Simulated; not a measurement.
## FeCu2GeS4: which magnetic order is lowest: cost of one run

PBEsol with U = 5.85 eV on Fe d and U = 7.8 eV on Cu d; plane-wave spin-polarised DFT, collinear, default PAW files, self-consistent single point. The cell holds 8 atoms.

To compare like with like, the orbital state of the lowest run so far is carried over.

Contents of input.yaml:

```yaml
crystal:
  lattice:
    - [-2.656364, 2.656364, 5.296821]
    - [2.656364, -2.656364, 5.296821]
    - [2.656364, 2.656364, -5.296821]
  atoms:
    - { symbol: Fe, position: [0.75, 0.25, 0.5], spin: 4.0 }
    - { symbol: Cu, position: [0.25, 0.75, 0.5], spin: -1.0 }
    - { symbol: Cu, position: [0.0, 0.0, 0.0], spin: -1.0 }
    - { symbol: Ge, position: [0.5, 0.5, 0.0] }
    - { symbol: S, position: [0.123558, 0.126136, 0.501888] }
    - { symbol: S, position: [0.624248, 0.62167, 0.498112] }
    - { symbol: S, position: [0.37833, 0.876442, 0.002578] }
    - { symbol: S, position: [0.873864, 0.375752, 0.997422] }
magnetization:
  spin_polarized: true
kpoints:
  mp_grid: { grid: [8, 8, 8] }
hamiltonian:
  xc: pbesol
  hubbard:
    occupation_matrices:
      a0_more:
        matrix:
          - [0.996, 0.0, 0.0, 0.0, 0.0]
          - [0.0, 0.9919, 0.0, 0.0, 0.0]
          - [0.0, 0.0, 0.9919, 0.0, 0.0]
          - [0.0, 0.0, 0.0, 0.9888, 0.0042]
          - [0.0, 0.0, 0.0, 0.0042, 0.9882]
      a0_less:
        matrix:
          - [0.0503, 0.0, 0.0, 0.0, 0.0]
          - [0.0, 0.142, 0.0, 0.0, 0.0]
          - [0.0, 0.0, 0.142, 0.0, 0.0]
          - [0.0, 0.0, 0.0, 0.8974, -0.2297]
          - [0.0, 0.0, 0.0, -0.2297, 0.1705]
      a1_more:
        matrix:
          - [0.993, 0.0, 0.0, 0.0, 0.0]
          - [0.0, 0.9885, 0.0, 0.0, 0.0]
          - [0.0, 0.0, 0.9885, 0.0, 0.0]
          - [0.0, 0.0, 0.0, 0.9902, -0.0035]
          - [0.0, 0.0, 0.0, -0.0035, 0.9869]
      a1_less:
        matrix:
          - [0.9921, 0.0, 0.0, 0.0, 0.0]
          - [0.0, 0.9848, 0.0, 0.0, 0.0]
          - [0.0, 0.0, 0.9848, 0.0, 0.0]
          - [0.0, 0.0, 0.0, 0.99, -0.0035]
          - [0.0, 0.0, 0.0, -0.0035, 0.9862]
      a2_more:
        matrix:
          - [0.9885, 0.0, 0.0, 0.0, 0.0]
          - [0.0, 0.9877, 0.0, 0.0, 0.0]
          - [0.0, 0.0, 0.9877, 0.0, 0.0]
          - [0.0, 0.0, 0.0, 0.9947, 0.0001]
          - [0.0, 0.0, 0.0, 0.0001, 0.989]
      a2_less:
        matrix:
          - [0.9885, 0.0, 0.0, 0.0, 0.0]
          - [0.0, 0.9861, 0.0, 0.0, 0.0]
          - [0.0, 0.0, 0.9861, 0.0, 0.0]
          - [0.0, 0.0, 0.0, 0.9939, 0.001]
          - [0.0, 0.0, 0.0, 0.001, 0.9851]
    sites:
      - { site: 0, l: d, u_eff: 5.85, starting_ns: [{ spin: up, occupation_matrix: a0_more }, { spin: down, occupation_matrix: a0_less }] }
      - { site: 1, l: d, u_eff: 7.8, starting_ns: [{ spin: up, occupation_matrix: a1_less }, { spin: down, occupation_matrix: a1_more }] }
      - { site: 2, l: d, u_eff: 7.8, starting_ns: [{ spin: up, occupation_matrix: a2_less }, { spin: down, occupation_matrix: a2_more }] }
    projectors: ortho-atomic
scf:
  occupations: { method: fermi_dirac, width: 0.05 }
  lower_state_search: "off"
checkpoint:
  write: ground.run
  compress: false
  write_wavefunctions: false
  write_every: 100000
```

Command:

```
> dft run input.yaml --threads 4 --pin off --max-ram 8192MiB --backend cpu --events-out ev --progress --plain --runs-dir out
```

The cutoff in use is 420 eV. For reference, a run of the same kind (16 atoms, 132 k-points, 118 bands, 5,857 plane waves and two spins; 16 SCF cycles) took 5 min and 5.9 GiB on the same hardware.

**Question.** How long does this run take on 4 threads of Arm Neoverse V1, shared host, and how much memory does it need?

A cutoff of 420 eV is a sphere of radius 10.5 Å⁻¹, so a cell of 150 Å³ holds about V·G³/6π² = 2,922 plane waves. Symmetry cuts the 8×8×8 mesh from 512 to 78 points. The run has 78 k-points, 59 bands, 2,913 plane waves and two spins. Taking the work of a cycle as k-points × spins × bands × plane waves, that is 0.15 times the reference, or 44 s at the reference's 16 cycles. The run needed 15 SCF cycles, which makes it about 41 s. One copy of the wavefunctions takes 0.4 GiB at 16 bytes a coefficient, against 2.7 GiB in the reference; grids, projectors and work arrays come on top. Measured: about 58 s, with a peak of 1.4 GiB. The run took longer than this simple count says.

[Logs and program files are shortened in this print: banners, set-up blocks, solver, clock and traceback lines can be left out without a mark of their own.]

[Logs are printed without paths, hosts, clocks, repeated set-up lines and the standing remarks that a program may print on its own settings, such as how far it seeks lower states.]

[Hosts, paths, dates, database ids (printed as entryN), source tags and the programs' standing remarks are cut or masked in the printed files.]

[Where a cell is said to come from a database of computed structures, the database is the Materials Project.]
